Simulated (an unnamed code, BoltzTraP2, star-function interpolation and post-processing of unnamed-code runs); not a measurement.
# Hole conductivity per relaxation time and mobility in p-type CeO₂ from three band masses

Ceria is often wanted as a conductor of oxygen ions, and any hole current through it is then a leak. I have a full-band transport calculation for p-type CeO₂ in the fluorite structure, and I want to know whether its conductivity is what the curvature at the valence-band edge demands. The edge has three different masses, so I must first settle which average of them counts. A mobility then follows once I choose a relaxation time.

## From the Boltzmann equation to one mass

I take the relaxation time $\tau$ as constant, because it then stands outside the sum over states and $\sigma/\tau$ depends on the bands alone. The linearised Boltzmann equation gives

$$\sigma_{ab}=e^2\tau\sum v_a v_b\left(-\frac{\partial f}{\partial E}\right),$$

with the sum over all states per unit volume, both spins included. Since $\hbar v_b\,\partial f/\partial E=\partial f/\partial k_b$, I can integrate by parts. The boundary terms cancel over the periodic zone, leaving

$$\sigma_{ab}=e^2\tau\sum f\,\frac{1}{\hbar^2}\frac{\partial^2E}{\partial k_a\partial k_b}.$$

A full band contributes nothing, so for the valence band I count the empty states, with $f_h=1-f$, and reverse the sign of the curvature:

$$\sigma_{ab}=e^2\tau\sum f_h\,(m^{-1})_{ab},\qquad (m^{-1})_{ab}=-\frac{1}{\hbar^2}\frac{\partial^2E}{\partial k_a\partial k_b}.$$

Up to here the shape of the band is free. Now I make it parabolic, on the ground that holes at room temperature stay mostly close to the edge. The inverse mass is then the same for every hole in a valley, and the sum merely counts holes, whether or not they are degenerate.

The band maxima lie on the lines from Γ to K, inside the zone, so there are $g=12$ whole ellipsoids. Each holds $p/g$ of the holes. Their axes point in different directions, but the trace of the inverse-mass tensor is the same for all, and cubic symmetry makes the total isotropic. One third of the trace is therefore the whole answer:

$$\frac{\bar\sigma}{\tau}=\frac{pe^2}{m_c},\qquad \frac{1}{m_c}=\frac13\left(\frac1{m_1}+\frac1{m_2}+\frac1{m_3}\right).$$

The harmonic mean decides, and at fixed $p$ the number of valleys drops out.

| quantity | symbol | value | unit | origin |
| --- | --- | --- | --- | --- |
| temperature | $T$ | 300 | K | chosen condition |
| hole density | $p$ | 1.00×10¹⁸ | cm⁻³ | chosen condition |
| relaxation time | $\tau$ | 10 | fs | chosen condition |
| principal mass 1 of the valence valley at the point 0.71 of the way from Γ to K | $m_1$ | 1.10 | m₀ | computed [1] |
| principal mass 2 of the valence valley at the point 0.71 of the way from Γ to K | $m_2$ | 1.42 | m₀ | computed [1] |
| principal mass 3 of the valence valley at the point 0.71 of the way from Γ to K | $m_3$ | 2.13 | m₀ | computed [1] |
| number of equivalent valleys | $g$ | 12 | – | computed [1] |
| fundamental gap, indirect, from the point 0.71 of the way from Γ to K to the L point (context) | $E_g$ | 1.89 | eV | computed [1] |

[1] Computed: unnamed code, DFT PBE, scalar-relativistic, plane waves, PAW.

Constants: $m_0$ = 9.1094×10⁻³¹ kg; $e$ = 1.6022×10⁻¹⁹ C.

## The numbers

The conductivity mass, in units of $m_0$, is

$$\frac{m_c}{m_0}=\frac{3}{1/1.10+1/1.42+1/2.13}=\frac{3}{1.613+1/2.13}=1.44.$$

For contrast, the density-of-states mass of one valley is the geometric mean:

$$\frac{m_d}{m_0}=(1.10\times1.42\times2.13)^{1/3}=1.49.$$

It counts states and has no place in the conductivity at given $p$. The two means lie close together because the masses differ by no more than a factor of about two.

With $1\ \text{cm}^{-3}=10^6\ \text{m}^{-3}$, a free-electron mass would give

$$\frac{pe^2}{m_0}=\frac{1.000\times10^{18}\times10^6\times(1.6022\times10^{-19})^2}{9.1094\times10^{-31}}=2.818\times10^{16}\ \Omega^{-1}\,\text{m}^{-1}\,\text{s}^{-1}.$$

Dividing by the mass ratio,

$$\frac{\bar\sigma}{\tau}=\frac{2.818\times10^{16}}{1.44}=1.96\times10^{16}\ \Omega^{-1}\,\text{m}^{-1}\,\text{s}^{-1}.$$

For the chosen $\tau=10$ fs the mobility is

$$\mu=\frac{e\tau}{m_c}=\frac{1.6022\times10^{-19}\times10\times10^{-15}}{1.44\times9.1094\times10^{-31}}\times10^4=12.2\ \text{cm}^2\,\text{V}^{-1}\,\text{s}^{-1},$$

where $10^4$ turns m² into cm². The resistivity, with a factor 100 from Ω m to Ω cm, is

$$\rho=\frac{100}{1.96\times10^{16}\times10\times10^{-15}}=0.510\ \Omega\,\text{cm}.$$

## Against the full bands

The reference is a computed value too: Boltzmann transport at constant $\tau$ in the full PBE bands, held rigid under doping.

| quantity | by hand | reference | unit | hand value less reference |
| --- | --- | --- | --- | --- |
| mean of the diagonal of σ/τ | 1.96×10¹⁶ | 1.81×10¹⁶ (a) | 1/(Ω m s) | +1.5×10¹⁵ (+8.3 %) |

(a) Full calculation: star-function interpolation and post-processing of unnamed-code runs, DFT PBE, scalar-relativistic, plane waves, PAW.

My estimate is about 8 % high. The formula before the parabolic step holds for the full bands as well, so I can read the reference as a mean mass: $2.818\times10^{16}/(1.81\times10^{16})=1.56$, in units of $m_0$. The holes it describes are on average heavier than those at the very edge.

The sign can be argued from where the valleys lie. Along the line from Γ the band must start with zero slope and rise to its maximum, so its curvature changes sign on the way. Holes spread thermally towards Γ therefore tend to have a smaller inverse mass along that line, and beyond the inflection a negative one. This lowers the conductivity, as found.

The full calculation bears this out: at the same hole density its $\bar\sigma/\tau$ falls by roughly a tenth when the temperature is doubled, whereas in parabolic valleys it would not change. The density-of-states mass would have come nearer to the reference, but only by putting a wrong average in place of a missing effect.

## How far I trust it

As a check of the full calculation the estimate does its work: the edge masses account for its conductivity to within a tenth. Both values share the PBE bands, so their agreement says nothing about the masses of the real crystal. An error of ten percent in all three masses would move the mobility by about ten percent the other way.

The mobility is weaker ground than $\bar\sigma/\tau$, since it is proportional to a time I chose. That time also strains the band picture. With $\hbar$ roughly 0.66 eV fs, a lifetime of 10 fs blurs the levels by roughly 0.07 eV, more than the thermal energy of roughly 0.03 eV. The holes are then barely the well-defined band carriers that the Boltzmann equation assumes.

So the next calculation should couple the holes to the lattice, above all to the polar optical phonons of this ionic crystal. It would replace the chosen $\tau$ by a computed one, which could lie on either side of 10 fs. The lattice distortion a hole drags along would raise its mass and so lower the mobility at a given $\tau$. If the coupling were strong enough to trap the hole on oxygen, hopping would take the place of band conduction, and the mobility would fall well below the value found here.

Measured cost of this study's runs, whether or not they are used above (PBE, CeO2, 3 atoms), all on 2 threads of AMD EPYC 9R45 (Zen 5), shared host:

| program | run | k-mesh | cutoff | dense mesh | runs | wall time |
| --- | --- | --- | --- | --- | --- | --- |
| unnamed code | cell relaxation | 10×10×10 | 420 eV | – | 2 | 2.1 to 4.5 s each |
| unnamed code | SCF, dense-mesh levels and bands, from a saved state | 10×10×10 | 420 eV | 18×18×18 | 1 | 1.8 s |
| unnamed code | SCF and states at listed k-points, from a saved state | 10×10×10 | 420 eV | – | 1 | 1.1 s |
| BoltzTraP2 | BoltzTraP2 interpolation and integration | – | – | 18×18×18 | 1 | 4.2 s |
| unnamed code | relaxation of atoms and states at listed k-points | 8×8×8 | 420 eV | – | 2 | 1.9 to 2 s each |

[Starting structures of one or more of these runs were taken from the Crystallography Open Database.]
